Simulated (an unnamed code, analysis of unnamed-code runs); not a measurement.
**Vibrations at Li_Ta in LiTaF6 (R-3)**

Aim: the vibrational modes that Li_Ta brings to LiTaF6 (R-3) at charge −4. Model: a cell of 64 host atoms with 1 Ta taken out and 1 Li put in, relaxed beforehand.

Calculated with the unnamed code; plane-wave PAW DFT, PBEsol; finite-displacement force constants among the atoms nearest to a defect, the others at rest.

## Step 1: The starting structure

The cell holds 64 atoms: 9 Li, 7 Ta and 48 F. Cell: a = 11.134 Å, b = 11.134 Å, c = 11.134 Å, α = 60.0°, β = 60.0°, γ = 60.0°. It derives from LiTaF6 (space group R-3). Nearest the centre at fractional (0.500, 0.500, 0.500): Li58 at 0.25 Å, F46 at 1.88 Å, F13 at 1.89 Å, F36 at 1.94 Å, F31 at 1.94 Å, F56 at 2.02 Å, F19 at 2.03 Å, Li41 at 2.15 Å. The cell carries charge −4.

The cell's shortest repeat is 11.1 Å.

## Step 2: Vibrational modes, charge −4

Displacing only the atoms next to the defect is far cheaper than the whole cell and serves for modes that stay there; each atom costs up to six self-consistent solves.

The 12 atoms nearest to the defect's starting centre are displaced in turn, the others stay at rest.

The choice cuts a shell of neighbours at 2.56 Å, so modes on the outermost atoms depend on the cut, which can also split degenerate modes.

phon.qm4/input.yaml

```yaml
crystal:
  lattice:
    - [5.56337654, 3.21201698, 9.09339948]
    - [-5.56337654, 3.21201698, 9.09339948]
    - [0.0, -6.42403385, 9.09339952]
  atoms:
    - { symbol: Li, position: [0.25097499462, 0.24944411178, 0.25213506323] }
    - { symbol: Ta, position: [0.00311544903, -0.00719978143, 0.00361215326] }
    - { symbol: F, position: [0.36398412949, 0.13146100372, 0.39543209568] }
    - { symbol: F, position: [0.12736988017, 0.39938446401, 0.35667425502] }
    - { symbol: F, position: [0.40002543397, 0.3558899336, 0.10877642952] }
    - { symbol: F, position: [0.14155436622, 0.38295849939, 0.09675633074] }
    - { symbol: F, position: [0.37967875195, 0.08872250792, 0.15383869117] }
    - { symbol: F, position: [0.09776030914, 0.14555522002, 0.39032986335] }
    - { symbol: Li, position: [0.28779527577, 0.44469854873, 0.64087622923] }
    - { symbol: Ta, position: [0.0050068988, -0.00320113223, 0.50454365788] }
    - { symbol: F, position: [0.33504240118, 0.08876792816, 0.94091855808] }
    - { symbol: F, position: [0.12794316561, 0.43082782791, 0.83881572755] }
    - { symbol: F, position: [0.47786915772, 0.31238725, 0.6022435686] }
    - { symbol: F, position: [0.15144711779, 0.41084958418, 0.58193323201] }
    - { symbol: F, position: [0.36931417962, 0.08783098261, 0.65368467688] }
    - { symbol: F, position: [0.04041396926, 0.17420079953, 0.90666360519] }
    - { symbol: Li, position: [0.41840632489, 0.62833603742, 0.27490778558] }
    - { symbol: Ta, position: [-0.00588588824, 0.4990187266, 0.00276217594] }
    - { symbol: F, position: [0.30534540005, 0.59745544995, 0.46454335688] }
    - { symbol: F, position: [0.0997270406, 0.93356706194, 0.341482498] }
    - { symbol: F, position: [0.43247018198, 0.82705481683, 0.13777734837] }
    - { symbol: F, position: [0.18462025723, 0.89130047397, 0.04201377514] }
    - { symbol: F, position: [0.40740026065, 0.57292606275, 0.14280974714] }
    - { symbol: F, position: [0.07050229501, 0.65946778268, 0.36469982377] }
    - { symbol: Li, position: [0.36919486607, 0.72109737423, 0.58776466908] }
    - { symbol: Ta, position: [0.00101375313, 0.50046575918, 0.49864125262] }
    - { symbol: F, position: [0.34285088117, 0.63283709234, 0.91341850518] }
    - { symbol: F, position: [0.10371805138, 0.95678480625, 0.82101792283] }
    - { symbol: F, position: [0.42308285519, 0.8576045601, 0.59881214273] }
    - { symbol: F, position: [0.17128281095, 0.86505570673, 0.56967053857] }
    - { symbol: F, position: [0.38429778258, 0.52703142711, 0.69022202896] }
    - { symbol: F, position: [0.06065605179, 0.66045399591, 0.90426361997] }
    - { symbol: Li, position: [0.64813326569, 0.30667986914, 0.43581056716] }
    - { symbol: Ta, position: [0.49631403027, -0.0059129151, 0.00684081598] }
    - { symbol: F, position: [0.83980301973, 0.13173294163, 0.43827263191] }
    - { symbol: F, position: [0.59388365435, 0.49397265055, 0.30154258294] }
    - { symbol: F, position: [0.92438325346, 0.3397882239, 0.10108053312] }
    - { symbol: F, position: [0.66023155673, 0.3677155459, 0.05421689263] }
    - { symbol: F, position: [0.9049576941, 0.02924447867, 0.18561074694] }
    - { symbol: F, position: [0.58420270737, 0.1669002771, 0.40413059508] }
    - { symbol: Li, position: [0.55025683482, 0.35382603892, 0.69961710185] }
    - { symbol: Ta, position: [0.50442049747, 0.01333237892, 0.49822163724] }
    - { symbol: F, position: [0.82205516123, 0.09188156685, 0.96530976486] }
    - { symbol: F, position: [0.58982649503, 0.41990536787, 0.82955104132] }
    - { symbol: F, position: [0.9303211988, 0.34167768483, 0.62982793093] }
    - { symbol: F, position: [0.68955079768, 0.40050483966, 0.5147049351] }
    - { symbol: F, position: [0.90698936645, 0.06249993948, 0.66644672761] }
    - { symbol: F, position: [0.56052228976, 0.16050763771, 0.87076587242] }
    - { symbol: Li, position: [0.70837404085, 0.57445417515, 0.36245107668] }
    - { symbol: Ta, position: [0.5013149833, 0.49734319073, -0.01615681987] }
    - { symbol: F, position: [0.84638870418, 0.58883998538, 0.41951986477] }
    - { symbol: F, position: [0.63478851437, 0.93538105619, 0.34452346717] }
    - { symbol: F, position: [0.96464442457, 0.81183155289, 0.10059499883] }
    - { symbol: F, position: [0.65594760268, 0.90202890243, 0.07465893926] }
    - { symbol: F, position: [0.86279066884, 0.56821295697, 0.16621398706] }
    - { symbol: F, position: [0.52252606898, 0.69797934403, 0.42094215054] }
    - { symbol: Li, position: [0.74974361323, 0.74928095084, 0.74827749174] }
    - { symbol: Li, position: [0.4866289546, 0.52622953214, 0.48689066053] }
    - { symbol: F, position: [0.84714695527, 0.613408451, 0.90788628324] }
    - { symbol: F, position: [0.61477660687, 0.89976604934, 0.85946973417] }
    - { symbol: F, position: [0.91248295476, 0.84829761739, 0.61889769596] }
    - { symbol: F, position: [0.64553181151, 0.89037577128, 0.60019590436] }
    - { symbol: F, position: [0.87455840594, 0.604265466, 0.63826996589] }
    - { symbol: F, position: [0.59981893871, 0.64118755372, 0.86469606125] }
  host:
    repeats: [2, 2, 2]
    atoms:
      - { symbol: Li, position: [0.5, 0.5, 0.5] }
      - { symbol: Ta, position: [0.0, 0.0, 0.0] }
      # ... 6 more atoms of the perfect host
total_charge: -4
basis:
  ecutwfc: 420
  xc_grid: 2
hamiltonian:
  xc: pbesol
kpoints:
  mp_grid: { grid: [1, 1, 1] }
scf:
  occupations: { method: fermi_dirac, width: 0.01 }
  max_iter: 100
output: {}
checkpoint:
  read: "../qm4.relax_smeared.run"
  write: "../phon.qm4.run"
  compress: false
  write_wavefunctions: false
  write_every: 100000
phonons:
  supercell: [1, 1, 1]
  displaced_sites: [8, 12, 18, 24, 30, 32, 35, 40, 45, 48, 55, 57]
```

Command:

```console
$ dft run input.yaml --threads 4 --pin off --max-ram 7536MiB --backend cpu --events-out ev --progress --plain --runs-dir out
```

Numbers of over 12 decimals in the logs are rounded to 6 here.

The program printed:

```text
[... repeated set-up lines and file paths are left out, and long positions are rounded to six places ...]
Engine: dft, aarch64-unknown-linux-gnu
Pseudopotentials: kind: paw
Pseudopotential: Li, paw, valence charge 3, recommended cutoff 420 eV (normal), Li.paw
Pseudopotential: Ta, paw, valence charge 13, recommended cutoff 420 eV (normal), Ta.paw
Pseudopotential: F, paw, valence charge 7, recommended cutoff 420 eV (normal), F.paw
Functional definition: PBEsol
  exchange = pbesol_x
  correlation = pbesol_c
Crystal: 64 atoms, lattice volume = 974.976 Å³
Basis set: ecut = 420 eV, 19063 PW (Γ), exchange–correlation on 150×150×150 points (8 copies of the dense FFT grid, shifted against one another)
Bands: 293, of which v1, the nominal top of the filled ones, is band 229 counted from 1 (228 counted from 0)
Symmetry: 1 space group operations
k-points: 1
Non-local potential: Li, projectors of the file, l = 0: 3, l = 1: 2, l = 2: 1
Non-local potential: Ta, projectors of the file, l = 0: 3, l = 1: 2, l = 2: 2, l = 3: 1
Non-local potential: F, projectors of the file, l = 0: 2, l = 1: 2, l = 2: 1
PAW form: soft (Blöchl's): semilocal exchange-correlation on the pseudo side does not see the compensation charge
PAW frozen core: Ta, regenerated for the run's functional, and the local potential with it (the file was generated under x = pbe(κ = 0.804, μ = 0.219515), c = pbe(β = 0.066725))
PAW frozen core: F, regenerated for the run's functional, and the local potential with it (the file was generated under x = pbe(κ = 0.804, μ = 0.219515), c = pbe(β = 0.066725))
PAW one-centre angular grid: Li, 110 points (default); XC on 64 Gauss nodes
PAW one-centre angular grid: Ta, 590 points (default); XC on 64 Gauss nodes
PAW one-centre angular grid: F, 110 points (default); XC on 64 Gauss nodes
Initial density: read from a saved state, or passed on in memory by an earlier SCF of this step, an earlier step, the calling program or the single point that the run made first
Stability of the state it starts from, as read at its close in the unpolarized treatment: not read negative (Ritz values of 1 − χ₀K, real part plus size of imaginary part, from 1.0 to 1.2, by its mixing steps under no symmetry)
Initial wavefunctions: those read from a saved state, or passed on in memory by an earlier step or the calling program
Functional: x = pbesol(κ = 0.804, μ = 0.123457), c = pbesol(β = 0.046)
iter 1 solved again at ethr=2.09e-11 eV; its pass at ethr=3.10e-3 eV (dr2=9.57e-8 eV) is discarded
SCF iter   1: F=—  HF=-108949.017776 eV  |F-HF|=—  |Δ(HF+E_count)|=         —  Δρ=3.09e-6  dr2=9.58e-8  ethr=2.09e-11  ⟨swp⟩=1.0  Hψ=813  notcnv=0
preconditioner: auto → Resta (q_TF=auto, 2.405 Å⁻¹)  ε∞=3.2  [insulator: Δε(μ)=4.111 eV  Ē_g=15.728 eV  σ=0.010 eV  W_gap=1.00  n_scr=258 (ndim 8)  ℏωp=23.3 eV  f_vac=0.276  D(μ)=0.00/eV (n_scr^D=0)  ε∞_Penn≈3.2]
SCF iter   2: F=—  HF=-108949.017776 eV  |F-HF|=—  |Δ(HF+E_count)|=   4.99e-8  Δρ=1.47e-6  dr2=3.61e-8  ethr=2.09e-11  ⟨swp⟩=2.0  Hψ=443  notcnv=0
SCF iter   3: F=—  HF=-108949.017776 eV  |F-HF|=—  |Δ(HF+E_count)|=   3.76e-8  Δρ=9.40e-7  dr2=1.39e-8  ethr=7.89e-12  ⟨swp⟩=2.0  Hψ=440  notcnv=0
SCF iter   4: F=—  HF=-108949.017776 eV  |F-HF|=—  |Δ(HF+E_count)|=   1.82e-8  Δρ=4.50e-7  dr2=1.31e-9  ethr=3.04e-12  ⟨swp⟩=2.0  Hψ=511  notcnv=0
SCF iter   5: F=—  HF=-108949.017776 eV  |F-HF|=—  |Δ(HF+E_count)|=  1.75e-10  Δρ=1.40e-7  dr2=1.38e-10  ethr=1.00e-12  ⟨swp⟩=2.0  Hψ=468  notcnv=0
SCF iter   6: F=-108949.017776 eV  HF=-108949.017776 eV  |F-HF|=0.00e0  |Δ(HF+E_count)|=  1.16e-10  Δρ=3.69e-8  dr2=1.29e-11  ethr=1.00e-12  ⟨swp⟩=4.0  Hψ=754  notcnv=0
SCF 1 converged in 6 iterations: F = -108949.017776 eV  dr2 = 1.29e-11
[...]
SCF 2 converged in 9 iterations: F = -108949.017763 eV  dr2 = 2.89e-12
[...]
SCF 3 converged in 7 iterations: F = -108949.017762 eV  dr2 = 4.39e-12
[...]
SCF 11 converged in 7 iterations: F = -108949.017753 eV  dr2 = 4.00e-12
[...]
SCF 12 converged in 9 iterations: F = -108949.017764 eV  dr2 = 3.35e-12
[...]
SCF 13 converged in 7 iterations: F = -108949.017764 eV  dr2 = 4.82e-12
[...]
SCF 14 converged in 9 iterations: F = -108949.017761 eV  dr2 = 3.52e-12
[...]
SCF 69 converged in 7 iterations: F = -108949.017758 eV  dr2 = 4.57e-12
[...]
SCF 70 converged in 9 iterations: F = -108949.017763 eV  dr2 = 3.25e-12
[...]
SCF 71 converged in 7 iterations: F = -108949.017759 eV  dr2 = 4.26e-12
[...]
SCF 72 converged in 9 iterations: F = -108949.017782 eV  dr2 = 3.38e-12
[...]
SCF 73 converged in 7 iterations: F = -108949.017760 eV  dr2 = 4.31e-12
SCF converged after 6 iterations
Free energy (F): -108949.017776 eV
Harris-Foulkes:  -108949.017776 eV  (|F-HF|=0.00e0)
Internal energy: -108949.017776 eV  (E = F + TS)
E sigma→0 (E₀):  -108949.017776 eV
Fermi energy:    2.451404 eV
--- Per-component energies (eV) ---
  E_band       = -5889.939976
  E_kinetic    = 12639.229841
  E_local      = -46280.555139  (includes V_loc(G=0)·N_el)
  E_nonlocal   = 3368.070047
  E_hartree    = 17438.439452
  E_xc         = -5391.180974
  E_vxc        = -6418.595520  (∫ρ·V_xc dr)
  E_paw        = -67384.565255  (= ΣΔE_a)
  E_vpaw       = -4075.066436  (= ΣTr[D̂ρ^β])
  E_aug_tail   = 0.098337  (compensation charges beyond the density's cutoff)
  E_ewald      = -23342.086858
  E_core_change = 3.532772  (= ΣΔE_core)
  E_smearing   = -0.000000  (= −TS)
  E_closure    = 0.000000  (closes the sum)
  E_deformation_potential = -37.988308  (in the stress; not in F)
  Σ components = -108949.017776   (vs F -108949.017776, Δ=0.00e0)
--- Forces (eV/Å), atoms counted from 1 ---
  atom   1  Li    -0.00016785     0.00021807     0.00025659
  atom   2  Ta     0.00024196    -0.00002099    -0.00007529
  [... 6 atoms left out ...]
  atom   9  Li     0.00015205    -0.00034934     0.00064100
  [... 3 atoms left out ...]
  atom  13  F      0.00047076     0.00005813     0.00069334
  [... 5 atoms left out ...]
  atom  19  F     -0.00141489    -0.00075265    -0.00001663
  [... 11 atoms left out ...]
  atom  31  F      0.00008604     0.00054860     0.00008263
  [... 1 atom left out ...]
  atom  33  Li    -0.00035248     0.00054053    -0.00022031
  [... 2 atoms left out ...]
  atom  36  F     -0.00063189    -0.00097608    -0.00358496
  [... 4 atoms left out ...]
  atom  41  Li     0.00039507    -0.00064624    -0.00005884
  [... 4 atoms left out ...]
  atom  46  F     -0.00063485     0.00015968     0.00078813
  [... 9 atoms left out ...]
  atom  56  F      0.00022268     0.00000229     0.00051378
  [... 1 atom left out ...]
  atom  58  Li     0.00122678     0.00063909    -0.00169526
  [... 6 atoms left out ...]
  max |Σ_I F_I| component: 1.93e-6 eV/Å
--- Band table (eV) ---
  k-point 0: bands = ["-67.8166", "-67.8141", "-67.7946", "-67.7877", [... 285 left out ...] "12.1623", "12.1709", "12.2619", "12.5432"]
--- Phonons: 72 displaced members + reference (amplitude 0.0025 Å, Σ member SCF iterations 576) ---
  symmetry images taken by strict's conditions (phonons.symmetry_images: auto; settled by no image being taken that strict refuses)
  force constants formed among 12 of 64 sites (Li 8, F 12, F 18, Li 24, F 30, Li 32, F 35, Li 40, F 45, Li 48, F 55, Li 57); the other 52 at rest. The modes move the named sites alone.
  the frequencies, the zero-point energy and the sums are of the block with the acoustic sum rule laid on its rows. Row sums over every site: 2.5e-4 eV/Å² at the most
  transpose residual: 7.3e-5 eV/Å²
  largest component of a force at the reference: 4.3e-3 eV/Å on a named site, 2.8e-3 eV/Å on a site at rest
  frequencies among the named sites at Γ of the cell (cm⁻¹): 80.63 93.17 99.59 103.18 118.47 133.41 156.02 166.50 170.75 183.33 202.98 220.83 243.66 262.58 265.12 275.28 294.11 299.67 313.18 322.18 324.44 328.96 348.06 371.67 383.40 399.59 434.88 438.24 [...]
  unstable modes among the named sites: 0
  frequencies as built, with no sum rule (cm⁻¹): 80.62 93.17 99.58 103.17 118.48 133.41 156.02 166.50 170.75 183.33 202.98 220.83 243.66 262.58 265.12 275.28 294.10 299.67 313.18 322.18 324.44 328.95 348.06 371.68 383.40 399.59 434.88 438.25 457.78 471.22 [...]
  zero-point energy: 0.693961 eV/cell   skipped modes (ω ≤ 0): 0
  not written: the harmonic force-constant file, the file of eigenvectors (these modes' are written with the force constants), the density of states and the dispersion, which are of every site
```

The job ended after 7.2 min (4 threads of Arm Neoverse V2, shared host; peak memory 1.3 GiB).

Frequencies (cm⁻¹): 81, 93, 100, 103, 118, 133, 156, 166, 171, 183, 203, 221, 244, 263, 265, 275, 294, 300, 313, 322, 324, 329, 348, 372, 383, 400, 435, 438, 458, 471, 488, 502, 518, 559, 569, 595.

The highest modes, neighbours within 0.3 cm⁻¹ together, with the atoms that hold the largest share of the mass-weighted motion:

```tsv
mode (cm⁻¹)	modes	mostly on	share
595	1	4 Li atoms	0.91
569	1	6 Li atoms	0.94
559	1	6 Li atoms	0.93
518	1	4 Li atoms	0.79
502	1	4 Li atoms	0.72
488	1	5 Li atoms	0.76
471	1	5 Li atoms	0.70
458	1	5 Li atoms	0.83
438	1	4 Li atoms	0.71
435	1	5 Li atoms	0.69
400	1	6 Li atoms	0.72
383	1	5 Li atoms	0.65
```

Displacements in the mode at 595 cm⁻¹, the longest set to 1:

```tsv
atom	x	y	z
Li58	-0.24	-0.81	-0.53
Li49	0.34	0.35	0.18
Li9	0.19	0.42	0.18
Li25	-0.01	-0.25	-0.09
Li41	-0.15	-0.04	-0.13
Li33	-0.01	-0.17	-0.06
F56	-0.06	0.08	0.06
F31	-0.01	0.05	0.05
```

The same force constants with one atom's mass changed (harmonic; one of equivalent atoms and modes; a selection: the three modes with most weight on each atom were tried, and rows pass where the shift fits the atom's share).

```tsv
atom	mass (u)	new mass (u)	mode (cm⁻¹)	with the new mass (cm⁻¹)	old over new
Li58	6.940	6.015	595	622	0.957
Li58	6.940	6.015	569	592	0.962
```

## Step 3: What came out

```
atoms displaced      : 12
highest modes        : 595, 569, 559, 518 cm⁻¹
highest mode lies on : 4 Li atoms, share 0.91
```

**Reading.** The highest mode among the displaced atoms lies at 595 cm⁻¹, with a share of 0.91 on 4 Li atoms. No mode lies more than 3 % above the host's highest zone-centre mode (698 cm⁻¹, from a linear-response run of the host's unit cell, which may be at another functional or a lower cutoff, so it is good to some per cent); those near or below it would mix with host modes that the held atoms shut out, so they aren't local modes for certain. In the relaxed cell the nearest neighbours of Li58 are F56 at 1.85 Å, F19 at 1.86 Å and F36 at 1.91 Å. Limits: harmonic modes at zero temperature, the far atoms held, one cell of 64 atoms sampled at the zone centre, and PBEsol's own bond lengths, which move frequencies by a few per cent.

[Logs are printed without paths, hosts, clocks, repeated set-up lines and the standing remarks that a program may print on its own settings, such as how far it seeks lower states.]

[Hosts, paths, dates, database ids (printed as entryN), source tags and the programs' standing remarks are cut or masked in the printed files.]

[For some hosts the program warned that the k-mesh of the response run may be too coarse for force constants and the static dielectric constant; such warnings are not shown here.]
